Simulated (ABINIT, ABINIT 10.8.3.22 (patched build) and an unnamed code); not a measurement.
# Excitons of KBr (Pm-3m): kernels and approximations

Aim: the absorption spectrum of KBr (Pm-3m) with electron-hole interaction, and what each part of the kernel does.

Program: ABINIT 10.8.3.22 (patched build) and the unnamed code. Level of theory: LDA and many-body steps on it, plane waves. Results are calculated unless marked as measured.

## 1. The starting structure

The structure is cubic, space group Pm-3m (No. 221). Conventional cell: a = 4.043 Å, b = 4.043 Å, c = 4.043 Å, α = 90.00°, β = 90.00°, γ = 90.00°. Nearest to K lie 8 Br at 3.50 Å. Nearest to Br lie 8 K at 3.50 Å. Farther neighbours and most contacts between anions are not listed.

The cell and positions are those that the Materials Project relaxed with its own functionals (PBE, PBE+U or r2SCAN), kept fixed. This is not the form that KBr usually takes at ambient conditions.

## 2. Empty states on the mesh, 2×2×2 mesh, 44 bands

This step: ABINIT 10.8.3.22 (patched build); DFT, LDA, plane waves, norm-conserving pseudopotentials.

The sums over transitions need many empty states on a uniform mesh; this step solves for them.

Input file run.abi:

```
acell 3*1.0 Angstrom
rprim 
  4.043499000000 0.000000000000 0.000000000000
  0.000000000000 4.043499000000 0.000000000000
  0.000000000000 0.000000000000 4.043499000000
ntypat 2
znucl 19 35
natom 2
typat 1 2
xred 
  0.000000000000 0.000000000000 0.000000000000
  0.500000000000 0.500000000000 0.500000000000
pp_dirpath "pseudos"
pseudos "K.upf, Br.upf"
ecut 32
ngkpt 2 2 2
nshiftk 1
shiftk 0 0 0
kptopt 1
chksymbreak 0
iscf -2
irdden 1
istwfk *1
nband 44
nbdbuf 4
tolwfr 1e-09
nstep 60
prtvol 0
indata_prefix "in"
outdata_prefix "out"
tmpdata_prefix "tmp"
```

The run is started by

```
$ abinit run.abi > log
```

Numbers of over 12 decimals in the logs are rounded to 6 here.

Log:

```text
.Version 10.8.3.22 of ABINIT. v10.8.2 released Aug 2026.

 Symmetries : space group Pm -3 m (#221); Bravais cP (primitive cubic)
[... echo of the input left out ...]
== DATASET  1 ==================================================================
-   mpi_nproc: 1, omp_nthreads: -1 (-1 if OMP is not activated)

--- !DatasetInfo
iteration_state: {dtset: 1, }
dimensions: {natom: 2, nkpt: 4, mband: 44, nsppol: 1, nspinor: 1, nspden: 1, mpw: 3900, }
cutoff_energies: {ecut:  32.0, pawecutdg:  -1.0, }
[...]
0.63596    0.76634    0.80134    0.80134    0.87976    0.99411    0.99411    0.99411
   1.10569    1.10569    1.10569    1.11747    1.11747    1.19457    1.19457    1.19457
   1.19610    1.41063    1.42460    1.42648
 prteigrs : prtvol=0 or 1, do not print more k-points.

== END DATASET(S) ==============================================================
================================================================================

 -outvars: echo values of variables after computation  --------
            nband          44
             nkpt           4
          spgroup         221
 [... the other variables as echoed above ...]

 Calculation completed.
```

The job ended after 14 s (1 MPI rank of Arm Neoverse V1, shared host; peak memory 0.07 GiB).

This step gave:

| Item | Value |
| --- | --- |
| gap | 3.473 eV |
| k of the valence top | 0.5, 0.5, 0 |
| k of the conduction bottom | 0, 0, 0 |
| least direct gap | 3.741 eV |
| k points computed | 4 |
| lowest point of the top converged band, above the valence top | 31.26 eV |

On this mesh the gap is 3.473 eV.

The density comes from a self-consistent run that is not shown.

## 3. Screening, 2×2×2 mesh, 40 bands, screening to 98 eV

The RPA dielectric matrix is built and inverted for each q.

This step: RPA screening on LDA, plane waves, norm-conserving pseudopotentials.

Edit run.abi of step 2 so:

```diff
@@ -20,10 +20,11 @@
 chksymbreak 0
-iscf -2
-irdden 1
 istwfk *1
-nband 44
-nbdbuf 4
-tolwfr 1e-09
-nstep 60
-prtvol 0
+occopt 1
+irdwfk 1
+optdriver 3
+nband 40
+ecuteps 3.6
+inclvkb 2
+awtr 1
+symchi 1
 indata_prefix "in"
```

The run is started by

```
$ abinit run.abi > log
```

Log:

```text
.Version 10.8.3.22 of ABINIT. v10.8.2 released Aug 2026.

 Symmetries : space group Pm -3 m (#221); Bravais cP (primitive cubic)
[... echo of the input left out ...]
== DATASET  1 ==================================================================
-   mpi_nproc: 1, omp_nthreads: -1 (-1 if OMP is not activated)

--- !DatasetInfo
iteration_state: {dtset: 1, }
dimensions: {natom: 2, nkpt: 4, mband: 40, nsppol: 1, nspinor: 1, nspden: 1, mpw: 3900, }
cutoff_energies: {ecut:  32.0, pawecutdg:  -1.0, }
[...]
--------------------------------------------------------------------------------
[... chi0 elements left out ...]
 For q-point:  0.000010 0.000020 0.000030
  dielectric constant =   3.6021
  dielectric constant without local fields =   4.2491

  Average fulfillment of the sum rule on Im[epsilon] for q-point    1 :     53.41  [%]
[... wings left out ...]
  q-point number  2        q = ( 0.500000, 0.000000, 0.000000) [r.l.u.]
--------------------------------------------------------------------------------
[... chi0 elements left out ...]
  Average fulfillment of the sum rule on Im[epsilon] for q-point    2 :     66.25  [%]

 [... 2 further q-points ...]
```

Run time: 4.5 s. Hardware: 1 MPI rank; peak memory 0.12 GiB.

This step gave:

- ε∞ with local fields, on this mesh, along the program's q direction: 3.602
- the same without local fields: 4.249
- plasma frequency: 18.27 eV
- plane waves in the screening matrix: 147

Local fields lower ε∞ by 15 %. On a Γ-centred mesh this coarse the value itself is usually too large, while a short band sum pulls it down.

## 4. Self-energy, 2×2×2 mesh, 40 bands, screening to 98 eV

The self-energy is evaluated for the states that the input lists, and the levels follow from it, in one-shot runs by the linearised quasiparticle equation.

This step: G0W0 on LDA, plane waves, norm-conserving pseudopotentials.

Edit run.abi of step 3 so:

```diff
@@ -23,8 +23,17 @@
 irdwfk 1
-optdriver 3
+optdriver 4
 nband 40
+gwcalctyp 0
+ecutsigx 32
+symsigma 1
+nkptgw 2
+kptgw 
+  0.5000000000 0.5000000000 0.0000000000
+  0.0000000000 0.0000000000 0.0000000000
+bdgw 
+  6 10
+  6 11
 ecuteps 3.6
-inclvkb 2
-awtr 1
-symchi 1
+irdscr 1
+ppmodel 1
 indata_prefix "in"
```

The run is started by

```
$ abinit run.abi > log
```

Log:

```text
.Version 10.8.3.22 of ABINIT. v10.8.2 released Aug 2026.

 Symmetries : space group Pm -3 m (#221); Bravais cP (primitive cubic)
[... echo of the input left out ...]
== DATASET  1 ==================================================================
-   mpi_nproc: 1, omp_nthreads: -1 (-1 if OMP is not activated)

--- !DatasetInfo
iteration_state: {dtset: 1, }
dimensions: {natom: 2, nkpt: 4, mband: 40, nsppol: 1, nspinor: 1, nspden: 1, mpw: 3900, }
cutoff_energies: {ecut:  32.0, pawecutdg:  -1.0, }
[...]
Band     E0 <VxcDFT>   SigX SigC(E0)      Z dSigC/dE  Sig(E)    E-E0       E
[...]
10   6.528  -8.328  -3.363  -2.923   0.848  -0.179  -6.596   1.732   8.260
       11   6.528  -8.328  -3.363  -2.923   0.848  -0.179  -6.596   1.732   8.260

== END DATASET(S) ==============================================================
================================================================================

 -outvars: echo values of variables after computation  --------
           etotal      0.0000000000E+00
            nband          40
             nkpt           4
          spgroup         221
 [... the other variables as echoed above ...]

 Calculation completed.
```

Wall time 5 s (1 MPI rank); peak memory 0.14 GiB.

This step gave:

- G0W0 gap on the points computed: 5.759 eV
- starting gap on the mesh: 3.473 eV
- k of the valence top: 0.5, 0.5, 0
- k of the conduction bottom: 0, 0, 0
- least direct G0W0 gap on the computed points: 6.059 eV

The gap on the mesh goes from 3.47 eV to 5.76 eV, a correction of +2.29 eV.

The gap opens by 2.286 eV; the next steps shift the empty bands rigidly by 2.286 eV.

## 5. Excitons

Optical absorption needs the electron-hole interaction, solved here in a basis of vertical transitions on the mesh.

This step: Bethe-Salpeter equation on LDA with a scissors shift, plane waves, norm-conserving pseudopotentials.

Edit run.abi of step 4 so:

```diff
@@ -23,17 +23,17 @@
 irdwfk 1
-optdriver 4
-nband 40
-gwcalctyp 0
-ecutsigx 32
-symsigma 1
-nkptgw 2
-kptgw 
-  0.5000000000 0.5000000000 0.0000000000
-  0.0000000000 0.0000000000 0.0000000000
-bdgw 
-  6 10
-  6 11
+optdriver 99
+bs_calctype 1
+mbpt_sciss 2.286 eV
+bs_loband 6
+nband 12
+bs_exchange_term 1
+bs_coulomb_term 11
+bs_coupling 0
+bs_algorithm 1
+bs_freq_mesh 0 12 0.1 eV
+zcut 0.15 eV
 ecuteps 3.6
+ecutwfn 16
+inclvkb 2
 irdscr 1
-ppmodel 1
 indata_prefix "in"
```

The run is started by

```
$ abinit run.abi > log
```

Log:

```text
.Version 10.8.3.22 of ABINIT. v10.8.2 released Aug 2026.

 Symmetries : space group Pm -3 m (#221); Bravais cP (primitive cubic)
[... echo of the input left out ...]
== DATASET  1 ==================================================================
-   mpi_nproc: 1, omp_nthreads: -1 (-1 if OMP is not activated)

--- !DatasetInfo
iteration_state: {dtset: 1, }
dimensions: {natom: 2, nkpt: 4, mband: 12, nsppol: 1, nspinor: 1, nspden: 1, mpw: 1406, }
cutoff_energies: {ecut:  16.0, pawecutdg:  -1.0, }
electrons: {nelect:   1.60000000E+01, charge:   0.00000000E+00, occopt:   1.00000000E+00, tsmear:   1.00000000E-02, }

 Exciton: Calculation of dielectric properties by solving the Bethe-Salpeter equation
 in frequency domain and reciprocal space on a transitions basis set.
 Based on a program developed by L. Reining, V. Olevano, F. Sottile,
 S. Albrecht, and G. Onida. Incorporated in ABINIT by M. Giantomassi.

.Using double precision arithmetic ; gwpc =  8

[... cell and pseudopotentials left out ...]
--------------------------------------------------------------------------------

 ==== K-mesh for the wavefunctions ====
 Number of points in the irreducible wedge :     4
[... list of points left out ...]
 Together with 48 symmetry operations and time-reversal symmetry
 yields     8 points in the full Brillouin Zone.

 ==== Q-mesh for the screening function ====
 Number of points in the irreducible wedge :     4
[... list of points left out ...]
 Together with 48 symmetry operations and time-reversal symmetry
 yields     8 points in the full Brillouin Zone.

 vcoul_init : cutoff-mode = AUXILIARY_FUNCTION
 q-points for optical limit:   1
     1)      0.000010    0.000020    0.000030
 setmesh: FFT mesh size selected  =    20x   20x   20
          total number of points  =         8000

 ==== Fundamental parameters for the solution of the Bethe-Salpeter equation: ====
 Algorithm: Direct diagonalization.
 Dimension of the v, W matrices,  npweps  = 147
 Cutoff for the wavefunctions,    npwwfn  = 1357
 Number of k-points in the IBZ,   nkibz   = 4
 Highest empty band included,     nband   = 12
 === Spin UP ===
 Number of resonant transitions          96
 Lowest occupied state                   6
 Highest occupied state                  8
 Lowest unoccupied state                 9
 Highest unoccupied state                12
 Minimum frequency [eV]           Emin    =   0.00
 Maximum frequency [eV]           Emax    =  12.00
 Frequency step [eV]              dE      =   0.10
 Lorentzian broadening [eV]       eta     =   0.15
 RPA L0 with KS energies and KS wavefunctions
 Scissors operator energy [eV] =          2.29
 Local fields effects (v term) included
 Excitonic effects (W term) included
 Full W_GG' included
 W is read from an external SCR file
 Resonant-only calculation (Hermitian case)

 Calculating epsilon_Macro(q-->0,w), along the following directions:
 q = (  1.216120  0.000000  0.000000) [r.l.u.]
 q = (  0.000000  1.216120  0.000000) [r.l.u.]
 q = (  0.000000  0.000000  1.216120) [r.l.u.]
 q = (  1.216120  0.000000  0.000000) [r.l.u.]
 q = (  0.000000  1.216120  0.000000) [r.l.u.]
 q = (  0.000000  0.000000  1.216120) [r.l.u.]
 Number of electrons calculated from density =   15.9977; Expected =   16.0000
 average of density, n =  0.035858
 r_s =    1.8812
 omega_plasma =   18.2663 [eV]

. Writing resonant excitonic Hamiltonian on file out_BSR; file size=   0.00 [Gb].
 Direct diagonalization of the resonant excitonic Hamiltonian, Matrix size= 96
. Using LAPACK sequential version.
 Excitonic eigenvalues in eV up to n=   32
   4.72624   4.72634   4.72634   5.97839   5.99784   5.99794   6.72543   6.72608
   6.72621   6.80641   6.80642   6.80646   7.18164   7.18190   7.18193   7.37059
   7.37092   7.37129   7.50479   7.50486   7.50546   7.66674   7.66685   7.66705
   7.69185   7.69196   7.69279   8.23534   8.23542   8.23596   8.30153   8.30166

 First excitonic eigenvalue=    4.73 [eV]
 Last  excitonic eigenvalue=   12.01 [eV]

 GW  direct gap       6.03  0.00 [eV]
 EXC direct gap       4.73  0.00 [eV]
 EXC binding energy   1.30  0.00 [eV]

 Excitonic eigenvalues up to the GW energy gap [eV]
  1 (  4.73  0.00)
  2 (  4.73  0.00)
  3 (  4.73  0.00)
  4 (  5.98  0.00)
  5 (  6.00  0.00)
  6 (  6.00  0.00)

 Macroscopic dielectric function:
 omega [eV] <KS_RPA_nlf>  <GW_RPA_nlf>  <BSE>
   0.0000   3.6114   0.0000   2.8663   0.0000   3.4040   0.0000
   0.1000   3.6123   0.0028   2.8666   0.0009   3.4047   0.0020
   0.2000   3.6151   0.0056   2.8675   0.0018   3.4067   0.0041
   0.3000   3.6198   0.0085   2.8689   0.0027   3.4101   0.0062
   0.4000   3.6263   0.0114   2.8710   0.0035   3.4149   0.0083
   0.5000   3.6349   0.0143   2.8736   0.0044   3.4211   0.0104
   0.6000   3.6454   0.0174   2.8769   0.0054   3.4288   0.0126
   0.7000   3.6580   0.0206   2.8808   0.0063   3.4379   0.0148
   0.8000   3.6727   0.0239   2.8853   0.0072   3.4485   0.0171
   0.9000   3.6897   0.0273   2.8904   0.0082   3.4607   0.0195

 Writing KS-RPA macroscopic dielectric function without local fields to file: out_RPA_NLF_MDF
 Writing GW-RPA macroscopic dielectric function without local fields to file: out_GW_NLF_MDF
 Writing EXC Macroscopic dielectric function to file: out_EXC_MDF

== END DATASET(S) ==============================================================
================================================================================

 -outvars: echo values of variables after computation  --------
           etotal      0.0000000000E+00
            nband          12
             nkpt           4
          spgroup         221
 [... the other variables as echoed above ...]

 Calculation completed.
```

Run time: 2.9 s. Hardware: 1 MPI rank; peak memory 0.07 GiB.

Numbers from this step:

```yaml
direct_gap_of_the_transition_levels: 6.027 eV
transitions_in_the_window: 96
first_strong_exciton_over_a_fiftieth_of_the_strongest_listed: 4.726 eV
lowest_state: 4.726 eV
binding_of_the_lowest_state_below_the_direct_gap: 1.301 eV
coulomb_term_of_one_mesh_cell: 1.404 eV
```

The binding is 0.93 times the screened Coulomb term of one mesh cell (1.40 eV), so it is not shown settled.

The lowest state lies at 4.726 eV, 1.301 eV under the direct gap.

Lines within 3 meV are set at the lowest of them, and the highest group, which the list may cut short, is left out. Lines of the exciton spectrum (strongest = 100):

| position (eV) | lines merged | oscillator strength, relative |
| --- | --- | --- |
| 4.726 | 3 | 100 |
| 5.978 | 1 | 0.0 |
| 5.998 | 2 | 0.0 |
| 6.725 | 3 | 86 |
| 6.806 | 3 | 0.0 |
| 7.182 | 3 | 9.2 |

Mean over the three Cartesian directions of q; broadening 0.15 eV; transition window only. Limits: finite bands, cutoff and mesh; no spin-orbit coupling; coarse k mesh; exciton not shown settled in the k mesh. ε₂ against photon energy; read off at these points:

| photon energy (eV) | BSE | no electron-hole interaction | Kohn-Sham, no shift |
| --- | --- | --- | --- |
| 0.00 | 0 | 0 | 0 |
| 0.30 | 0.0062 | 0.00267 | 0.0085 |
| 0.60 | 0.0126 | 0.0054 | 0.0174 |
| 1.00 | 0.022 | 0.00917 | 0.031 |
| 1.30 | 0.0301 | 0.0122 | 0.0436 |
| 1.60 | 0.0397 | 0.0156 | 0.0597 |
| 1.90 | 0.0514 | 0.0193 | 0.0817 |
| 2.30 | 0.0724 | 0.0252 | 0.129 |
| 2.60 | 0.0948 | 0.0304 | 0.195 |
| 2.90 | 0.127 | 0.0367 | 0.333 |
| 3.20 | 0.178 | 0.0446 | 0.716 |
| 3.50 | 0.265 | 0.0546 | 2.63 |
| 3.90 | 0.541 | 0.0734 | 4.44 |
| 4.20 | 1.22 | 0.0945 | 1.04 |
| 4.50 | 4.76 | 0.127 | 0.559 |
| 4.70 | 14.9 | 0.160 | 0.494 |
| 4.80 | 12.4 | 0.181 | 0.497 |
| 5.10 | 2.28 | 0.289 | 0.626 |
| 5.50 | 0.818 | 0.757 | 1.45 |
| 5.80 | 0.726 | 2.86 | 5.46 |
| 6.10 | 1.04 | 7.53 | 9.18 |
| 6.40 | 2.66 | 1.42 | 17.4 |
| 6.70 | 13.3 | 0.633 | 3.44 |
| 6.80 | 11.3 | 0.556 | 2.32 |
| 7.10 | 4.07 | 0.503 | 1.12 |
| 7.40 | 7.01 | 0.642 | 1.02 |
| 7.50 | 9.54 | 0.746 | 1.21 |
| 7.70 | 4.02 | 1.14 | 2.41 |
| 8.00 | 1.15 | 3.55 | 2.48 |
| 8.40 | 0.635 | 9.82 | 2.48 |
| 8.70 | 0.878 | 16.5 | 4.07 |
| 9.00 | 3.28 | 3.24 | 7.47 |
| 9.30 | 1.28 | 1.31 | 4.35 |
| 9.60 | 1.25 | 0.970 | 1.32 |
| 10.00 | 4.30 | 2.56 | 0.504 |
| 10.10 | 5.69 | 3.81 | 0.386 |
| 10.30 | 3.28 | 2.33 | 0.261 |
| 10.50 | 5.13 | 1.58 | 0.195 |
| 10.60 | 4.38 | 1.83 | 0.172 |
| 10.90 | 1.70 | 4.71 | 0.126 |
| 11.30 | 0.409 | 7.19 | 0.0897 |
| 11.60 | 0.221 | 4.18 | 0.0726 |
| 11.90 | 0.146 | 1.29 | 0.0603 |

## 6. Triplet (no exchange term)

Edit run.abi of step 5 so:

```diff
@@ -27,4 +27,4 @@
 bs_loband 6
-nband 12
-bs_exchange_term 1
+nband 11
+bs_exchange_term 0
 bs_coulomb_term 11
@@ -32,3 +32,3 @@
 bs_algorithm 1
-bs_freq_mesh 0 12 0.1 eV
+bs_freq_mesh 0 10 0.1 eV
 zcut 0.15 eV
```

The run is started by

```
$ abinit run.abi > log
```

Log:

```text
.Version 10.8.3.22 of ABINIT. v10.8.2 released Aug 2026.

 Symmetries : space group Pm -3 m (#221); Bravais cP (primitive cubic)
[... echo of the input left out ...]
== DATASET  1 ==================================================================
-   mpi_nproc: 1, omp_nthreads: -1 (-1 if OMP is not activated)

--- !DatasetInfo
iteration_state: {dtset: 1, }
dimensions: {natom: 2, nkpt: 4, mband: 11, nsppol: 1, nspinor: 1, nspden: 1, mpw: 1406, }
cutoff_energies: {ecut:  16.0, pawecutdg:  -1.0, }
electrons: {nelect:   1.60000000E+01, charge:   0.00000000E+00, occopt:   1.00000000E+00, tsmear:   1.00000000E-02, }

 Exciton: Calculation of dielectric properties by solving the Bethe-Salpeter equation
 in frequency domain and reciprocal space on a transitions basis set.
 Based on a program developed by L. Reining, V. Olevano, F. Sottile,
 S. Albrecht, and G. Onida. Incorporated in ABINIT by M. Giantomassi.

.Using double precision arithmetic ; gwpc =  8

[... cell and pseudopotentials left out ...]
--------------------------------------------------------------------------------

 ==== K-mesh for the wavefunctions ====
 Number of points in the irreducible wedge :     4
[... list of points left out ...]
 Together with 48 symmetry operations and time-reversal symmetry
 yields     8 points in the full Brillouin Zone.

 ==== Q-mesh for the screening function ====
 Number of points in the irreducible wedge :     4
[... list of points left out ...]
 Together with 48 symmetry operations and time-reversal symmetry
 yields     8 points in the full Brillouin Zone.

 vcoul_init : cutoff-mode = AUXILIARY_FUNCTION
 q-points for optical limit:   1
     1)      0.000010    0.000020    0.000030
 setmesh: FFT mesh size selected  =    20x   20x   20
[...]
average of density, n =  0.035858
 r_s =    1.8812
 omega_plasma =   18.2663 [eV]

. Writing resonant excitonic Hamiltonian on file out_BSR; file size=   0.00 [Gb].
 Direct diagonalization of the resonant excitonic Hamiltonian, Matrix size= 72
. Using LAPACK sequential version.
 Excitonic eigenvalues in eV up to n=   32
   4.60171   4.60193   4.60196   5.93783   6.00270   6.00270   6.63437   6.63492
   6.63513   6.77942   6.77951   6.77972   7.11198   7.11280   7.11293   7.25732
   7.25928   7.26033   7.32010   7.32094   7.32240   7.66212   7.66224   7.66246
   7.67240   7.67250   7.67329   8.22383   8.22383   8.22433   8.30016   8.30021

 First excitonic eigenvalue=    4.60 [eV]
 Last  excitonic eigenvalue=   10.45 [eV]

 GW  direct gap       6.03  0.00 [eV]
 EXC direct gap       4.60  0.00 [eV]
 EXC binding energy   1.43  0.00 [eV]

 Excitonic eigenvalues up to the GW energy gap [eV]
  1 (  4.60  0.00)
  2 (  4.60  0.00)
  3 (  4.60  0.00)
  4 (  5.94  0.00)
  5 (  6.00  0.00)
  6 (  6.00  0.00)

 Macroscopic dielectric function:
 omega [eV] <KS_RPA_nlf>  <GW_RPA_nlf>  <BSE>
   0.0000   3.2594   0.0000   2.5867   0.0000   3.1948   0.0000
   0.1000   3.2603   0.0027   2.5870   0.0008   3.1956   0.0022
   0.2000   3.2630   0.0053   2.5878   0.0016   3.1978   0.0045
[...]
0.8000   3.3178   0.0228   2.6043   0.0067   3.2433   0.0187
   0.9000   3.3340   0.0261   2.6090   0.0076   3.2566   0.0214

 Writing KS-RPA macroscopic dielectric function without local fields to file: out_RPA_NLF_MDF
 Writing GW-RPA macroscopic dielectric function without local fields to file: out_GW_NLF_MDF
 Writing EXC Macroscopic dielectric function to file: out_EXC_MDF

== END DATASET(S) ==============================================================
================================================================================

 -outvars: echo values of variables after computation  --------
           etotal      0.0000000000E+00
            nband          11
             nkpt           4
          spgroup         221
 [... the other variables as echoed above ...]

 Calculation completed.
```

Elapsed: 2.6 s, on 1 MPI rank; peak memory 0.07 GiB.

The lowest triplet lies at 4.602 eV; without spin-orbit coupling triplets are dark, so no spectrum is read.

[end of part 1 of 3]

[Paths, hosts, dates, memory and timing lines, banners, echoed tables and standing remarks are left out of the program output.]

[Logs are printed without paths, hosts, clocks, repeated set-up lines and the standing remarks that a program may print on its own settings, such as how far it seeks lower states.]

[Runs of the session that timed out or met a known fault of the program may be left out.]

[Hosts, paths, dates, database ids (printed as entryN), source tags and the programs' standing remarks are cut or masked in the printed files.]

[G0W0 gaps are taken among the corrected bands and points alone; a level outside them can change the order at an edge.]

[Where the unnamed code stands beside ABINIT at settings called matched, ABINIT's density can come from a denser mesh and the files from another edition; pairs whose starting gaps differed by over 0.03 eV were left out, so agreement reads better than it is.]
